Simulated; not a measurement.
**Collinear magnetic orders of LaCo2As2**

Aim: find out whether LaCo2As2 carries moments, and which collinear order costs least.

Calculated with an electronic-structure code; PBEsol; plane-wave spin-polarised DFT, collinear, PAW, self-consistent single point; PAW set soft_1.

In doubt: warnings of the run leave room for a lower electronic state (step 3), so energies may not be the lowest and differences between runs may mislead.

### 1. Starting point

Symmetry: I4/mmm, No. 139, tetragonal system. Conventional cell: a = 4.044 Å, b = 4.044 Å, c = 10.520 Å, α = 90.00°, β = 90.00°, γ = 90.00°. Nearest to La lie 10 As at 3.21 to 3.81 Å and 8 Co at 3.32 Å. Nearest to Co lie 4 As at 2.34 Å and 4 Co at 2.86 Å and 4 La at 3.32 Å. Nearest to As lie 4 Co at 2.34 Å and 5 As at 2.90 to 3.71 Å and 5 La at 3.21 to 3.81 Å. Farther neighbours are not listed.

As a file:

```cif
data_structure
_symmetry_space_group_name_H-M 'P 1'
_symmetry_Int_Tables_number 1
_cell_length_a 5.9872
_cell_length_b 5.9872
_cell_length_c 5.9872
_cell_angle_alpha 140.520
_cell_angle_beta 140.520
_cell_angle_gamma 57.065
_cell_volume 86.04
loop_
_atom_site_label
_atom_site_type_symbol
_atom_site_fract_x
_atom_site_fract_y
_atom_site_fract_z
_atom_site_occupancy
La1 La 0.00000 0.00000 0.00000 1
Co2 Co 0.75000 0.25000 0.50000 1
Co3 Co 0.25000 0.75000 0.50000 1
As4 As 0.36199 0.36199 0.00000 1
As5 As 0.63801 0.63801 0.00000 1
```

### 2. Run 1 (ferro ++)

The first start has every moment pointing the same way.

The input, input.yaml:

```yaml
crystal:
  lattice:
    - [-2.0222, 2.0222, 5.26]
    - [2.0222, -2.0222, 5.26]
    - [2.0222, 2.0222, -5.26]
  atoms:
    - { symbol: La, position: [0.0, 0.0, 0.0] }
    - { symbol: Co, position: [0.75, 0.25, 0.5], spin: 2.0 }
    - { symbol: Co, position: [0.25, 0.75, 0.5], spin: 2.0 }
    - { symbol: As, position: [0.36199, 0.36199, 0.0] }
    - { symbol: As, position: [0.63801, 0.63801, 0.0] }
magnetization:
  spin_polarized: true
kpoints:
  mp_grid: { grid: [14, 14, 14] }
hamiltonian:
  xc: pbesol
  pseudopotentials: { kind: paw, paw: { folder: soft_1 }, xc_functional: pbe }
scf:
  occupations: { method: fermi_dirac, width: 0.1 }
  lower_state_search: "off"
checkpoint:
  write: ground.run
  compress: false
  write_wavefunctions: false
  write_every: 100000
```

Command:

```sh
> dft run input.yaml --threads 4 --pin off --max-ram 8192MiB --backend cpu --events-out ev --progress --plain --runs-dir out
```

Numbers of over 12 decimals in the logs are rounded to 6 here.

What it wrote:

```text
basis.fft_grid_basis auto: the FFT boxes are laid along the combinations [[1, 0, 1], [0, 1, 1], [0, 0, 1]] of the cell's own vectors, 4.044, 4.044 and 5.987 Å long. The dense box has 30×30×45 points. Along the cell's own vectors, as sized, it would have 45×45×45, 2.25 times as many. Of the 16 symmetry operations that the crystal satisfies within crystal.symmetry.tolerance (time reversal apart; of a slab, those that k [...]
Engine: dft, aarch64-unknown-linux-gnu
Pseudopotentials: kind: paw
Pseudopotential: La, paw, valence charge 11, recommended cutoff 420 eV (normal), soft_1/La.paw
Pseudopotential: Co, paw, valence charge 17, recommended cutoff 420 eV (normal), soft_1/Co.paw
Pseudopotential: As, paw, valence charge 15, recommended cutoff 420 eV (normal), soft_1/As.paw
Functional definition: PBEsol
  exchange = pbesol_x
  correlation = pbesol_c
Crystal: 5 atoms, lattice volume = 86.039 Å³
Basis set: ecut = 420 eV, 1677 PW (Γ), FFT grids on a1+a3, a2+a3, a3
Bands: 48, of which v1, the nominal top of the filled ones, is band 38 counted from 1 (37 counted from 0)
Symmetry: 16 space group operations
Space group: I4/mmm (ITA 139), of the structure as read, at distance tolerance 4.4e-5 Å
Magnetic group: BNS 139.531 (UNI 1191), of the structure as read, at distance tolerance 4.4e-5 Å
k-points: 244 of 2744
Non-local potential: La, projectors of the file, l = 0: 3, l = 1: 2, l = 2: 2, l = 3: 3
Non-local potential: Co, projectors of the file, l = 0: 3, l = 1: 2, l = 2: 3, l = 3: 1
Non-local potential: As, projectors of the file, l = 0: 2, l = 1: 2, l = 2: 3, l = 3: 1
PAW form: soft (Blöchl's): semilocal exchange-correlation on the pseudo side does not see the compensation charge
PAW frozen core: La, regenerated for the run's functional, and the local potential with it (the file was generated under x = pbe(κ = 0.804, μ = 0.219515), c = pbe(β = 0.066725))
PAW frozen core: Co, regenerated for the run's functional, and the local potential with it (the file was generated under x = pbe(κ = 0.804, μ = 0.219515), c = pbe(β = 0.066725))
PAW frozen core: As, regenerated for the run's functional, and the local potential with it (the file was generated under x = pbe(κ = 0.804, μ = 0.219515), c = pbe(β = 0.066725))
PAW one-centre angular grid: La, 590 points (default); XC on 64 Gauss nodes
PAW one-centre angular grid: Co, 590 points (default); XC on 64 Gauss nodes
PAW one-centre angular grid: As, 590 points (default); XC on 64 Gauss nodes
Initial density: superposition of atomic densities (chi_scale 0.1, normalization cell, long waves kept (reshape's long-wave potential 0.00 eV rms))
Starting moments: Σ|m| = 4 μB on 2 of 5 sites
Initial wavefunctions: pseudopotential atomic-orbital guess
Functional: x = pbesol(κ = 0.804, μ = 0.123457), c = pbesol(β = 0.046)
SCF iter   1: F=—  HF=-25977.682635 eV  |F-HF|=—  |Δ(HF+E_count)|=         —  Δρ=6.20e-2 (↑6.20e-2 ↓2.36e-2)  dr2=4.95e0  dr2_m=9.05e-1  M=2.561 μB ∫|m|=2.968 μB  β_m=0.30  ethr=3.10e-3  ⟨swp⟩=5.7  Hψ=77203  notcnv=0
preconditioner: auto → Kerker (q_TF=auto, 2.667 Å⁻¹)  [metal: Δε(μ)=0.002 eV  Ē_g=7.241 eV  σ=0.100 eV  W_gap=0.01  n_scr=32 (ndim 8)  ℏωp=24.4 eV  f_vac=0.000  D(μ)=4.32/eV (n_scr^D=32)]
spin=Collinear: Kerker preconditioning applied to the charge; magnetization (m = ρ↑ − ρ↓) channel mixes plain (no charge-response kernel on spin).
SCF iter   2: F=—  HF=-25977.542885 eV  |F-HF|=—  |Δ(HF+E_count)|=   1.40e-1  Δρ=7.52e-2 (↑2.01e-2 ↓7.52e-2)  dr2=3.48e0  dr2_m=1.48e0  M=2.059 μB ∫|m|=2.322 μB  β_m=0.30  ethr=3.10e-3  ⟨swp⟩=3.0  Hψ=40741  notcnv=0  defer=2
SCF iter   3: F=—  HF=-25977.478026 eV  |F-HF|=—  |Δ(HF+E_count)|=   6.49e-2  Δρ=3.77e-2 (↑2.68e-2 ↓3.77e-2)  dr2=7.45e-1  dr2_m=7.12e-1  M=2.076 μB ∫|m|=2.364 μB  β_m=0.30  ethr=3.10e-3  ⟨swp⟩=2.3  Hψ=33087  notcnv=0
SCF iter   4: F=—  HF=-25977.428672 eV  |F-HF|=—  |Δ(HF+E_count)|=   4.94e-2  Δρ=2.46e-2 (↑2.46e-2 ↓2.23e-2)  dr2=2.72e-2  dr2_m=4.28e-1  M=2.058 μB ∫|m|=2.307 μB  β_m=0.30  ethr=9.93e-4  ⟨swp⟩=3.0  Hψ=43534  notcnv=0
SCF iter   5: F=—  HF=-25977.441222 eV  |F-HF|=—  |Δ(HF+E_count)|=   1.26e-2  Δρ=2.19e-2 (↑1.77e-2 ↓2.19e-2)  dr2=3.26e-2  dr2_m=3.07e-1  M=1.979 μB ∫|m|=2.212 μB  β_m=0.30  ethr=3.62e-5  ⟨swp⟩=2.0  Hψ=44981  notcnv=0
SCF iter   6: F=—  HF=-25977.467443 eV  |F-HF|=—  |Δ(HF+E_count)|=   2.62e-2  Δρ=1.81e-2 (↑1.81e-2 ↓1.26e-2)  dr2=2.22e-2  dr2_m=1.85e-1  M=1.943 μB ∫|m|=2.180 μB  β_m=0.30  ethr=3.62e-5  ⟨swp⟩=2.2  Hψ=43105  notcnv=0
SCF iter   7: F=—  HF=-25977.485192 eV  |F-HF|=—  |Δ(HF+E_count)|=   1.77e-2  Δρ=1.48e-2 (↑1.48e-2 ↓1.11e-2)  dr2=1.23e-2  dr2_m=1.32e-1  M=1.890 μB ∫|m|=2.121 μB  β_m=0.30  ethr=2.96e-5  ⟨swp⟩=1.8  Hψ=27629  notcnv=0
SCF iter   8: F=—  HF=-25977.493505 eV  |F-HF|=—  |Δ(HF+E_count)|=   8.31e-3  Δρ=1.16e-2 (↑1.10e-2 ↓1.16e-2)  dr2=3.60e-4  dr2_m=1.00e-1  M=1.839 μB ∫|m|=2.060 μB  β_m=0.30  ethr=1.64e-5  ⟨swp⟩=2.0  Hψ=42873  notcnv=0
SCF iter   9: F=—  HF=-25977.501739 eV  |F-HF|=—  |Δ(HF+E_count)|=   8.23e-3  Δρ=1.15e-2 (↑8.03e-3 ↓1.15e-2)  dr2=9.92e-3  dr2_m=7.48e-2  M=1.798 μB ∫|m|=2.008 μB  β_m=0.30  ethr=4.81e-7  ⟨swp⟩=2.0  Hψ=45248  notcnv=0
Mixer restart at iter 9: flushing history
spin-set hold released at iteration 9 (site moments contracting): the magnetisation degrees of freedom join the quasi-Newton model from the next iteration; the mixer history was flushed
SCF iter  10: F=—  HF=-25977.506676 eV  |F-HF|=—  |Δ(HF+E_count)|=   4.94e-3  Δρ=8.26e-3 (↑7.95e-3 ↓8.26e-3)  dr2=4.00e-4  dr2_m=5.18e-2  M=1.769 μB ∫|m|=1.974 μB  β_m=0.62  ethr=4.81e-7  ⟨swp⟩=2.0  Hψ=41214  notcnv=0
SCF iter  11: F=—  HF=-25977.541441 eV  |F-HF|=—  |Δ(HF+E_count)|=   3.48e-2  Δρ=1.37e-2 (↑5.56e-3 ↓1.37e-2)  dr2=2.61e-1  dr2_m=1.36e-2  M=1.641 μB ∫|m|=1.805 μB  β_m=0.19  ethr=4.81e-7  ⟨swp⟩=3.5  Hψ=59367  notcnv=0  recentre
SCF iter  12: F=—  HF=-25977.514499 eV  |F-HF|=—  |Δ(HF+E_count)|=   2.69e-2  Δρ=5.63e-3 (↑5.63e-3 ↓4.23e-3)  dr2=1.08e-3  dr2_m=1.91e-2  M=1.703 μB ∫|m|=1.890 μB  β_m=0.41  ethr=4.81e-7  ⟨swp⟩=3.4  Hψ=58355  notcnv=0
SCF iter  13: F=—  HF=-25977.518883 eV  |F-HF|=—  |Δ(HF+E_count)|=   4.38e-3  Δρ=7.73e-4 (↑7.73e-4 ↓5.03e-4)  dr2=9.94e-4  dr2_m=4.37e-5  M=1.593 μB ∫|m|=1.746 μB  β_m=0.70  ethr=4.81e-7  ⟨swp⟩=2.7  Hψ=45440  notcnv=0
SCF iter  14: F=—  HF=-25977.518961 eV  |F-HF|=—  |Δ(HF+E_count)|=   7.76e-5  Δρ=3.30e-4 (↑3.26e-4 ↓3.30e-4)  dr2=2.98e-4  dr2_m=2.87e-6  M=1.588 μB ∫|m|=1.736 μB  β_m=0.69  ethr=4.81e-7  ⟨swp⟩=3.0  Hψ=40503  notcnv=0
SCF iter  15: F=—  HF=-25977.518935 eV  |F-HF|=—  |Δ(HF+E_count)|=   2.59e-5  Δρ=1.02e-4 (↑8.05e-5 ↓1.02e-4)  dr2=2.19e-5  dr2_m=4.17e-7  M=1.587 μB ∫|m|=1.732 μB  β_m=0.80  ethr=3.97e-7  ⟨swp⟩=2.1  Hψ=28411  notcnv=0
SCF iter  16: F=—  HF=-25977.518939 eV  |F-HF|=—  |Δ(HF+E_count)|=   3.75e-6  Δρ=1.03e-4 (↑6.29e-5 ↓1.03e-4)  dr2=2.02e-5  dr2_m=4.09e-7  M=1.587 μB ∫|m|=1.732 μB  β_m=0.90  ethr=2.93e-8  ⟨swp⟩=1.4  Hψ=28636  notcnv=0
SCF iter  17: F=-25977.518937 eV  HF=-25977.518937 eV  |F-HF|=6.43e-8  |Δ(HF+E_count)|=   1.16e-6  Δρ=4.51e-6 (↑2.80e-6 ↓4.51e-6)  dr2=2.99e-8  dr2_m=3.53e-9  M=1.587 μB ∫|m|=1.732 μB  ethr=1.33e-10  ⟨swp⟩=3.0  Hψ=82947  notcnv=0
SCF 1 converged in 17 iterations: F = -25977.518937 eV  dr2 = 2.99e-8
  greatest PAW one-centre occupation: 1.001 electrons in one spin orbital (limit 2), on the Co atom at site 2 (counted from 0), in its partial waves of l = 1
SCF converged after 17 iterations
Magnetization: 1.5865 μB (38.2933 up, 36.7067 down)
Absolute magnetization: 1.7342 μB (∫|ρ↑−ρ↓|, with the PAW one-centre terms)
Spin contamination: 0.0502 ħ² per cell (⟨S²⟩ above its minimum at these occupations)
Per-site moments (μB) at R_I (Å): [(0.017207, 1.322994), (0.759399, 0.965399), (0.759399, 0.965399), (0.011659, 0.965399), (0.011659, 0.965399)]
Free energy (F): -25977.518937 eV
Harris-Foulkes:  -25977.518937 eV  (|F-HF|=6.43e-8)
Internal energy: -25977.408396 eV  (E = F + TS)
E sigma→0 (E₀):  -25977.463667 eV
Entropy (-TS):   -0.110541 eV (-22.108 meV/atom)
Fermi energy:    14.795467 eV
--- Per-component energies (eV) ---
  E_band       = -956.244669
  E_kinetic    = 974.843471
  E_local      = -11681.947265  (includes V_loc(G=0)·N_el)
  E_nonlocal   = 189.905758
  E_hartree    = 5762.935193
  E_xc         = -467.707124
  E_vxc        = -532.496568  (∫ρ·V_xc dr)
  E_paw        = -12362.140695  (= ΣΔE_a)
  E_vpaw       = -1432.400938  (= ΣTr[D̂ρ^β])
  E_aug_tail   = -0.000047  (compensation charges beyond the density's cutoff)
  E_ewald      = -8395.776423
  E_core_change = 2.478736  (= ΣΔE_core)
  E_smearing   = -0.110541  (= −TS)
  E_closure    = 0.000000  (closes the sum)
  Σ components = -25977.518937   (vs F -25977.518937, Δ=0.00e0)
```

Wall time 61 s (4 threads of Arm Neoverse V1, shared host); peak memory 1.4 GiB; 3.9 min of CPU time.

The column dr2 measures how far the density is from self-consistency, as an energy; F and HF (Harris–Foulkes) agree once it is small.

Site moment by atom:

```
atom  site moment (μB)
 La1             0.017
 Co2             0.759
 Co3             0.759
 As4             0.012
 As5             0.012
```

The run ends ferromagnetic, with moments up to 0.759 μB.

### 3. Run 2 (antiferro +−)

Opposed moments come next; the k mesh has the same density, so that energies compare.

input.yaml: that of step 2 with these lines changed.

```diff
@@ -8,3 +8,3 @@
     - { symbol: Co, position: [0.75, 0.25, 0.5], spin: 2.0 }
-    - { symbol: Co, position: [0.25, 0.75, 0.5], spin: 2.0 }
+    - { symbol: Co, position: [0.25, 0.75, 0.5], spin: -2.0 }
     - { symbol: As, position: [0.36199, 0.36199, 0.0] }
@@ -26 +26,6 @@
   write_every: 100000
+output:
+  write_density: true
+  write_potential: true
+  elf: true
+  volumetric_format: npy
```

What it wrote:

```text
[...]
Crystal: 5 atoms, lattice volume = 86.039 Å³
Basis set: ecut = 420 eV, 1677 PW (Γ)
Bands: 48, of which v1, the nominal top of the filled ones, is band 38 counted from 1 (37 counted from 0)
Symmetry: 8 space group operations
[...]
k-points: 244 of 2744 (time reversal used)
[...]
Starting moments: Σ|m| = 4 μB on 2 of 5 sites
Starting magnetic order: antiferromagnet; an inversion exchanges its spin sublattices: spin-degenerate at every k-point
[...]
SCF iter   1: F=—  HF=-25977.505282 eV  |F-HF|=—  |Δ(HF+E_count)|=         —  Δρ=5.39e-2 (↑5.39e-2 ↓5.39e-2)  dr2=6.42e0  dr2_m=1.20e0  M=-0.000 μB ∫|m|=2.755 μB  β_m=0.30  ethr=3.10e-3  ⟨swp⟩=5.7  Hψ=78955  notcnv=0
[...]
SCF iter  31: F=-25977.426516 eV  HF=-25977.426516 eV  |F-HF|=2.70e-9  |Δ(HF+E_count)|=   8.71e-9  Δρ=9.94e-7 (↑8.70e-7 ↓9.94e-7)  dr2=2.78e-9  dr2_m=3.84e-11  M=-0.000 μB ∫|m|=0.000 μB  ethr=1.33e-10  ⟨swp⟩=2.1  Hψ=55812  notcnv=0
WARN: the starting moments were not kept: the SCF closed with an absolute magnetisation of 1.2e-5 μB, where they sum to 4 μB in size (2 sites). That is at most 0.1 of that sum. Measured as dr2_m measures the in/out step, that magnetisation stands 1.7e-10 eV from none, at or under the dr2_threshold of 1.0e-7 eV: it is no larger than a step whose dr2_m would equal this threshold. The system may hold no moment; this SCF [...]
The SCF converged. Along the directions that its mixing steps explored, a Ritz value of the dielectric operator 1 − χ₀K read negative at each of the last 4 readings (its real part and the size of its imaginary part sum to between -0.66 and -0.66).
SCF 1 converged in 31 iterations: F = -25977.426516 eV  dr2 = 2.78e-9
[...]
No search for a lower state was made along the close's negative reading: the deck asks for none (scf.lower_state_search: off) (following: asked_to_warn; scf.lower_state_search in the input reference).
SCF converged after 31 iterations
Magnetization: -0.0000 μB (37.5000 up, 37.5000 down)
Absolute magnetization: 0.0000 μB (∫|ρ↑−ρ↓|, with the PAW one-centre terms)
[...]
Per-site moments (μB) at R_I (Å): [(-3.182009002278223e-8, 1.322994), (2.084924780918469e-7, 0.965399), (-8.503671716651926e-6, 0.965399), (-1.9848204704789672e-7, 0.965399), (-1.9848204696569117e-7, 0.965399)]
Free energy (F): -25977.426516 eV
[...]
Internal energy: -25977.211958 eV  (E = F + TS)
E sigma→0 (E₀):  -25977.319237 eV
Entropy (-TS):   -0.214558 eV (-42.912 meV/atom)
Fermi energy:    14.803036 eV
[...]
--- Band table (eV; the first three rows and the last of 488) ---
  k-point 0 ↑: bands = [... 34 lower, 13.8360, 13.8729, 14.0498, 14.5693, 15.8414, 15.8414, 16.6926, 17.0493, ... 6 higher]
  k-point 1 ↑: bands = [... 34 lower, 13.8157, 13.8395, 14.0778, 14.6109, 15.5060, 15.9634, 16.7752, 17.0463, ... 6 higher]
  k-point 2 ↑: bands = [... 34 lower, 13.7297, 13.7388, 14.1806, 14.6877, 15.0147, 16.2655, 16.9414, 17.0150, ... 6 higher]
  k-point 243 ↓: bands = [... 34 lower, 14.1722, 14.1722, 14.5692, 15.2027, 15.3262, 16.5539, 16.8366, 16.8366, ... 6 higher]
```

Elapsed: 3.7 min, on 4 threads; peak memory 1.5 GiB; 14 min of CPU time.

The site moment vanishes on all atoms.

The run ends non-magnetic by the rule used here (no moment over 0.15 μB; the largest is 0.000), 18.5 meV an atom above the first run in free energy.

Valence density in the ac plane of the conventional cell at fractional y = 0.000, with atoms of La and Co and As within 0.2 Å of it. It is the smooth field of the valence electrons, not physical close to the nuclei.

Values in e/Å³, 24 rows by 14 columns, each cell a mean:
```
 2  2  1  1  0  0  0  0  0  0  0  1  2  2
 1  1  1  0  0  0  0  0  0  0  0  1  1  1
 0  0  0  0  0  0  0  0  0  0  0  0  0  0
 0  0  0  0  0  0  0  0  0  0  0  0  0  0
 0  0  0  0  0  2  4  6  3  1  0  0  0  0
 0  0  0  0  1  7 25 37 16  3  1  0  0  0
 1  1  0  0  1  5 17 24 11  2  1  0  0  1
11  5  1  1  1  1  1  2  1  1  1  1  2  8
36 15  2  1  0  0  0  0  0  0  0  1  5 24
11  5  1  0  0  0  0  0  0  0  0  1  2  7
 1  1  0  0  0  0  0  0  0  0  0  0  0  1
 0  0  0  0  0  0  0  0  0  0  0  0  0  0
 0  0  0  0  0  0  0  0  0  0  0  0  0  0
 2  1  1  0  0  0  0  0  0  0  0  0  1  1
23 10  2  1  0  0  0  0  0  0  0  1  4 16
30 13  2  1  0  0  0  0  0  0  0  1  5 20
 4  2  1  1  1  2  4  6  3  1  1  1  1  3
 0  0  0  0  1  7 25 37 16  3  1  0  0  0
 0  0  0  0  1  5 17 24 11  2  0  0  0  0
 0  0  0  0  0  1  1  2  1  1  0  0  0  0
 0  0  0  0  0  0  0  0  0  0  0  0  0  0
 1  1  0  0  0  0  0  0  0  0  0  0  0  1
 2  2  1  1  0  0  0  0  0  0  0  1  1  2
 2  2  2  1  0  0  0  0  0  0  1  1  2  2
```
Columns run along a (4.0 Å), rows up along c (10.5 Å), edges of the conventional cell, whose origin can differ from the input's. Atoms in or near the plane, at fractional coordinates: La at (0.00, 0.00), Co at (0.50, 0.75), Co at (0.50, 0.25), As at (0.00, 0.36), As at (0.00, 0.64).

ELF in the ac plane of the conventional cell at fractional y = 0.000, with atoms of La and Co and As within 0.2 Å of it. It is the smooth field of the valence electrons, not physical close to the nuclei.

Values, 24 rows by 14 columns, each cell a mean:
```
0.29 0.53 0.78 0.75 0.39 0.14 0.12 0.13 0.11 0.20 0.57 0.80 0.71 0.41
0.76 0.76 0.72 0.48 0.21 0.15 0.21 0.23 0.18 0.15 0.29 0.60 0.76 0.76
0.48 0.41 0.28 0.17 0.17 0.23 0.27 0.28 0.26 0.20 0.15 0.20 0.34 0.45
0.11 0.12 0.13 0.18 0.21 0.22 0.21 0.21 0.21 0.22 0.20 0.16 0.12 0.11
0.18 0.20 0.21 0.20 0.20 0.26 0.33 0.35 0.30 0.23 0.19 0.21 0.21 0.19
0.38 0.38 0.33 0.21 0.23 0.38 0.59 0.68 0.50 0.30 0.20 0.27 0.36 0.38
0.48 0.51 0.50 0.34 0.24 0.33 0.50 0.58 0.44 0.28 0.26 0.43 0.51 0.49
0.23 0.36 0.55 0.55 0.34 0.24 0.25 0.26 0.24 0.26 0.43 0.58 0.48 0.28
0.10 0.20 0.49 0.63 0.53 0.35 0.25 0.23 0.28 0.42 0.60 0.61 0.37 0.12
0.27 0.39 0.58 0.64 0.57 0.42 0.32 0.30 0.35 0.49 0.62 0.64 0.52 0.33
0.57 0.58 0.59 0.53 0.41 0.29 0.22 0.20 0.24 0.33 0.47 0.57 0.59 0.58
0.48 0.46 0.40 0.32 0.23 0.16 0.13 0.12 0.14 0.18 0.27 0.36 0.43 0.48
0.54 0.52 0.48 0.40 0.28 0.20 0.15 0.14 0.17 0.22 0.33 0.44 0.50 0.53
0.50 0.56 0.62 0.60 0.49 0.35 0.26 0.25 0.29 0.41 0.55 0.61 0.59 0.52
0.15 0.28 0.54 0.65 0.58 0.42 0.31 0.29 0.35 0.49 0.63 0.62 0.44 0.21
0.11 0.23 0.50 0.61 0.46 0.29 0.22 0.21 0.23 0.34 0.55 0.60 0.39 0.14
0.35 0.44 0.55 0.47 0.28 0.26 0.33 0.35 0.30 0.25 0.35 0.54 0.53 0.40
0.47 0.47 0.44 0.28 0.24 0.37 0.59 0.68 0.50 0.30 0.22 0.35 0.47 0.47
0.31 0.31 0.28 0.20 0.21 0.34 0.50 0.58 0.44 0.28 0.19 0.23 0.30 0.31
0.13 0.15 0.18 0.20 0.20 0.22 0.25 0.26 0.24 0.21 0.20 0.19 0.17 0.14
0.18 0.16 0.14 0.16 0.21 0.23 0.23 0.23 0.23 0.23 0.18 0.14 0.15 0.18
0.68 0.61 0.46 0.24 0.15 0.20 0.27 0.29 0.24 0.17 0.18 0.34 0.53 0.64
0.63 0.73 0.79 0.62 0.27 0.13 0.16 0.19 0.15 0.16 0.42 0.72 0.78 0.67
0.12 0.42 0.76 0.79 0.44 0.14 0.10 0.11 0.10 0.22 0.63 0.81 0.65 0.25
```
Columns run along a (4.0 Å), rows up along c (10.5 Å), edges of the conventional cell, whose origin can differ from the input's. Atoms in or near the plane, at fractional coordinates: La at (0.00, 0.00), Co at (0.50, 0.75), Co at (0.50, 0.25), As at (0.00, 0.36), As at (0.00, 0.64).

### 4. Order 3, typed as antiferro q=(0,1/2,0) +−+−

Wavevectors q are in fractions of the reciprocal vectors of the first cell as typed.

This order needs a doubled cell of 10 atoms.

input.yaml, the sections that differ from step 3:

```yaml
crystal:
  lattice:
    - [-2.0222, 2.0222, 5.26]
    - [4.0444, -4.0444, 10.52]
    - [2.0222, 2.0222, -5.26]
  atoms:
    - { symbol: La, position: [0.0, 0.0, 0.0] }
    - { symbol: La, position: [0.0, 0.5, 0.0] }
    - { symbol: Co, position: [0.75, 0.125, 0.5], spin: 2.0 }
    - { symbol: Co, position: [0.75, 0.625, 0.5], spin: -2.0 }
    - { symbol: Co, position: [0.25, 0.375, 0.5], spin: 2.0 }
    - { symbol: Co, position: [0.25, 0.875, 0.5], spin: -2.0 }
    - { symbol: As, position: [0.36199, 0.180995, 0.0] }
    - { symbol: As, position: [0.36199, 0.680995, 0.0] }
    - { symbol: As, position: [0.63801, 0.319005, 0.0] }
    - { symbol: As, position: [0.63801, 0.819005, 0.0] }
kpoints:
  mp_grid: { grid: [14, 7, 14] }
# magnetization, hamiltonian, scf, checkpoint: as in step 3
# output: removed
```

What it wrote:

```text
[...]
Crystal: 10 atoms, lattice volume = 172.077 Å³
Basis set: ecut = 420 eV, 3361 PW (Γ), FFT grids on a1+a3, a2+2a3, a3
Bands: 95, of which v1, the nominal top of the filled ones, is band 75 counted from 1 (74 counted from 0)
Symmetry: 4 space group operations
[...]
k-points: 372 of 1372
[...]
Starting moments: Σ|m| = 8 μB on 4 of 10 sites
[...]
Free energy (F): -51954.870043 eV
[...]
Internal energy: -51954.517573 eV  (E = F + TS)
E sigma→0 (E₀):  -51954.693808 eV
Entropy (-TS):   -0.352470 eV (-35.247 meV/atom)
Fermi energy:    14.799633 eV
[...]
[key lines of the parts left out:]
SCF converged after 20 iterations
Magnetization: 0.0000 μB (75.0000 up, 75.0000 down)
```

It took 4.4 min on 4 threads; peak memory 5.6 GiB.

Site moment by atom:

```csv
atom,site moment (μB)
La1,0.000
La2,0.000
Co3,0.460
Co4,-0.460
Co5,0.460
Co6,-0.460
As7,0.006
As8,-0.006
As9,0.006
As10,-0.006
```

The run ends antiferromagnetic, with moments up to 0.460 μB, 16.8 meV an atom above the first run in free energy.

[end of part 1 of 2]

[Logs and program files are shortened in this print: banners, set-up blocks, solver, clock and traceback lines can be left out without a mark of their own.]

[Logs are printed without paths, hosts, clocks, repeated set-up lines and the standing remarks that a program may print on its own settings, such as how far it seeks lower states.]

[Hosts, paths, dates, database ids (printed as entryN), source tags and the programs' standing remarks are cut or masked in the printed files.]

[Where a cell is said to come from a database of computed structures, the database is the Materials Project.]
